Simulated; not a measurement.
**LaCrO3: checking a spin model with pencil and paper**

Task: from a short table of exchange couplings for LaCrO3, derive the molecular field and what follows from it.

Program: an electronic-structure code. Level of theory: PBEsol with U = 3.5 eV on Cr d; plane-wave spin-polarised DFT, collinear, default PAW files, exchange couplings from one run's states. Results are calculated unless marked as measured.

**What experiment says.**

For LaCrO3, orthorhombic GdFeO3-type perovskite (polycrystalline, solid-state reaction), “Magnetostructural and magnetocaloric properties of bulk LaCrO3 system” (2014, arxiv:1403.3784) gives, by magnetization, ZFC and FC at 1 kOe: ordering temperature (Neel temperature) about 290 K.

In doubt: warnings of the run leave room for a lower electronic state (in some of the runs), so energies may not be the lowest and differences between runs may mislead; couplings from runs with rigid moments are approximate, which bears on exchange couplings and what follows from them.

## 1. The starting structure

It takes space group Pnma (No. 62, orthorhombic). Conventional cell: a = 5.476 Å, b = 7.758 Å, c = 5.513 Å, α = 90.00°, β = 90.00°, γ = 90.00°. Nearest to La lie 12 O at 2.45 to 3.13 Å. Cr has 6 O at 1.95 to 2.00 Å nearest. Nearest to O lie 2 Cr at 1.97 Å and 4 La at 2.45 to 3.07 Å. Nearest to O lie 2 Cr at 1.95 to 2.00 Å and 4 La at 2.46 to 3.13 Å. Farther neighbours and most contacts between anions are not listed.

## 2. What the run gave

Contents of input.yaml:

```yaml
crystal:
  lattice:
    - [5.4759, 0.0, 0.0]
    - [0.0, 7.7585, 0.0]
    - [0.0, 0.0, 5.5133]
  atoms:
    - { symbol: La, position: [0.982, 0.25, 0.5029] }
    - { symbol: La, position: [0.018, 0.75, 0.4971] }
    - { symbol: La, position: [0.518, 0.75, 0.0029] }
    - { symbol: La, position: [0.482, 0.25, 0.9971] }
    - { symbol: Cr, position: [0.0, 0.0, 0.0], spin: 2.3 }
    - { symbol: Cr, position: [0.0, 0.5, 0.0], spin: -2.3 }
    - { symbol: Cr, position: [0.5, 0.0, 0.5], spin: -2.3 }
    - { symbol: Cr, position: [0.5, 0.5, 0.5], spin: 2.3 }
    - { symbol: O, position: [0.5007, 0.25, 0.4406] }
    - { symbol: O, position: [0.4993, 0.75, 0.5594] }
    - { symbol: O, position: [0.9993, 0.75, 0.9406] }
    - { symbol: O, position: [0.0007, 0.25, 0.0594] }
    - { symbol: O, position: [0.7312, 0.0376, 0.7751] }
    - { symbol: O, position: [0.2688, 0.5376, 0.2249] }
    - { symbol: O, position: [0.7688, 0.9624, 0.2751] }
    - { symbol: O, position: [0.2312, 0.4624, 0.7249] }
    - { symbol: O, position: [0.2688, 0.9624, 0.2249] }
    - { symbol: O, position: [0.7312, 0.4624, 0.7751] }
    - { symbol: O, position: [0.2312, 0.0376, 0.7249] }
    - { symbol: O, position: [0.7688, 0.5376, 0.2751] }
magnetization:
  spin_polarized: true
kpoints:
  mp_grid: { grid: [4, 4, 4] }
  band_path:
    path:
      - [0.0, 0.0, 0.0]
      - [0.5, 0.0, 0.0]
      - [0.5, 0.5, 0.0]
      - [0.0, 0.0, 0.0]
      - [0.0, 0.0, 0.5]
      - [0.5, 0.5, 0.5]
      - [0.0, 0.5, 0.0]
    npoints: 11
hamiltonian:
  xc: pbesol
  hubbard:
    sites: [{ species: Cr, l: d, u_eff: 3.5, starting_ns: occupation_matrices }]
scf:
  occupations: { method: fermi_dirac, width: 0.1 }
  lower_state_search: "off"
output:
  write_bands: true
  eigenstates:
    nscf_kmesh: { grid: [6, 4, 6] }
    top_band: c172
    exchange_couplings: { magnetic: [{ species: Cr }] }
checkpoint:
  read: ground.run
```

Run with:

```bash
$ dft run input.yaml --threads 32 --pin off --max-ram 143360MiB --backend cuda --events-out ev --progress --plain --runs-dir out
```

Numbers of over 12 decimals in the logs are rounded to 6 here.

The program printed:

```text
[...]
k-point 29 ↓: bands = ["-59.4351", "-59.4351", "-56.5040", "-56.5040", "-30.9130", "-30.9130", "-30.8994", "-30.8994", "-30.8948", "-30.8948", "-28.0585", "-28.0585", "-28.0267", "-28.0267", "-28.0196", "-28.0196", "-18.1287", "-18.1287", "-18.1275", "-18.1275", "-5.7062", "-5.7062", "-5.6959", "-5.6959", "-4.7790", "-4.7790", "-4.7706", "-4.7706", "-4.2325", "-4.2325", "-4.2234", "-4.2234", "-1.6792", "-1.6792", " [...]
Occupation matrices written to <dir>
[key lines of the parts left out:]
SCF converged after 12 iterations
```

Wall time 32 s (1 × NVIDIA GB200 with 32 threads of Arm Neoverse V2, shared host); peak memory 5.4 GiB; 6.5 min of CPU time.

This run about the antiferromagnetic state, at constrained moments, gave the couplings below. The convention is E = −Σ J_ij e_i·e_j over ordered pairs of unit vectors, so every pair counts twice and J > 0 favours parallel moments. The Cr atoms that carry the moments see the same couplings, so one of them stands for all; s is +1 for neighbours whose moment is parallel in this state and −1 for opposed ones.

```tsv
distance (Å)	neighbours z	s	J (meV)
3.88	2	-1	-7.05
3.89	4	-1	-6.13
5.48	2	+1	-0.222
5.49	8	+1	-0.18
```

Shells beyond 5.49 Å are left out: from this cut on the running sum stays, over the next shells, within 2.5 % of the sum out to 8.7 Å, so closeness to the program's value is partly built in; the exercise shows the formula.

## 3. Mean-field temperature

In mean field each spin sees h = 2 J₀ m along its own direction, with J₀ = Σ z s J (the 2 comes from counting each pair twice). For classical unit spins m = coth x − 1/x with x = h/k_BT, which is x/3 for small x, so order sets in at k_BT = 2 J₀/3.

| distance (Å) | z × s × J | term (meV) | running J₀ (meV) | 2 J₀/3k_B (K) |
| --- | --- | --- | --- | --- |
| 3.88 | 2 × (-1) × (-7.05) | 14.1 | 14.1 | 109 |
| 3.89 | 4 × (-1) × (-6.13) | 24.5 | 38.6 | 299 |
| 5.48 | 2 × (+1) × (-0.222) | -0.444 | 38.2 | 295 |
| 5.49 | 8 × (+1) × (-0.18) | -1.44 | 36.7 | 284 |

With k_B = 0.08617 meV/K: T = 2 × 36.74 / (3 × 0.08617) = 284 K. The program, summing all shells, gives 286 K.

## 4. Energies of other orders

The energy of a collinear order is −Σ z s J a spin, with the signs s of that order. Summed by program over every pair out to 8.7 Å, against the free energies of self-consistent runs at a smearing of 0.1 eV (meV a magnetic atom, above «antiferro +−−+»; q in fractions of the reciprocal vectors of the smallest cell):

| typed order | from the couplings | self-consistent | largest moment (μB) |
| --- | --- | --- | --- |
| antiferro ++−− | 25.6 | 24.2 | 2.35 |
| antiferro q=(1/2,0,0) +−+−+−−+ | 36.9 | 34.9 | 2.35 |
| antiferro +−+− | 46.0 | 44.1 | 2.36 |
| ferro ++++ | 77.4 | 73.1 | 2.36 |

## 5. Summary of results

| Quantity | Value |
| --- | --- |
| J₀ from the table | 36.7 meV |
| mean-field temperature by hand | 284 K |
| mean-field temperature of the program | 286 K |

In words: The table gives J₀ = 36.7 meV and a mean-field temperature of 284 K, 0.46 % from the program's value. Summed by distance, the neighbours at 3.89 Å support the order most, with 24.5 meV. The negative terms, 2 of 4, work against the order and lower J₀ by 1.88 meV together. The couplings miss the energies of the other orders by up to 6 %; leaving out the last 1 Å of pairs moves the sums by up to 0.483 meV. Fluctuations lower the estimate: 185 K by Tyablikov, against 286 K in mean field. Possible causes of the miss against experiment: the U used is a customary value (see the range over U); classical spins order lower than quantum ones.

What this leaves open: The temperatures are classical; the common factor (S+1)/S = 1.7 would raise each of them, so which level comes nearest to experiment can rest on a cancellation. In sibling runs with other settings (the Hubbard U, the kind of rotation, the functional and Hund's J; 1 of 6 at rigid moments) the mean-field temperature, where this order stays the lowest by its couplings, runs from 243 to 497 K. This exercise is set only for crystals whose listed pairs give the program's mean-field value within 4 %, so that agreement is no test of the method. Temperatures are for classical spins of fixed length. The cell is a database entry; whether it is the phase that this substance takes at low temperature was not checked, so the results belong to this structure alone. The program's own search for lower states was off in the run that this rests on.

Comparison with the measured values:

```
                quantity  measured  mean field, by hand      Tyablikov
ordering temperature (K)       290         284 (-2.0 %)  185 (-36.3 %)
```

Measured values from arxiv:1403.3784 (2014).

Verdict: For the ordering temperature, of the levels listed nearest comes mean field, by hand (-2.0 %) and farthest Tyablikov (-36.3 %). No cell relaxation is part of this session.

[Logs and program files are shortened in this print: banners, set-up blocks, solver, clock and traceback lines can be left out without a mark of their own.]

[Logs are printed without paths, hosts, clocks, repeated set-up lines and the standing remarks that a program may print on its own settings, such as how far it seeks lower states.]

[Hosts, paths, dates, database ids (printed as entryN), source tags and the programs' standing remarks are cut or masked in the printed files.]

[Where a cell is said to come from a database of computed structures, the database is the Materials Project.]
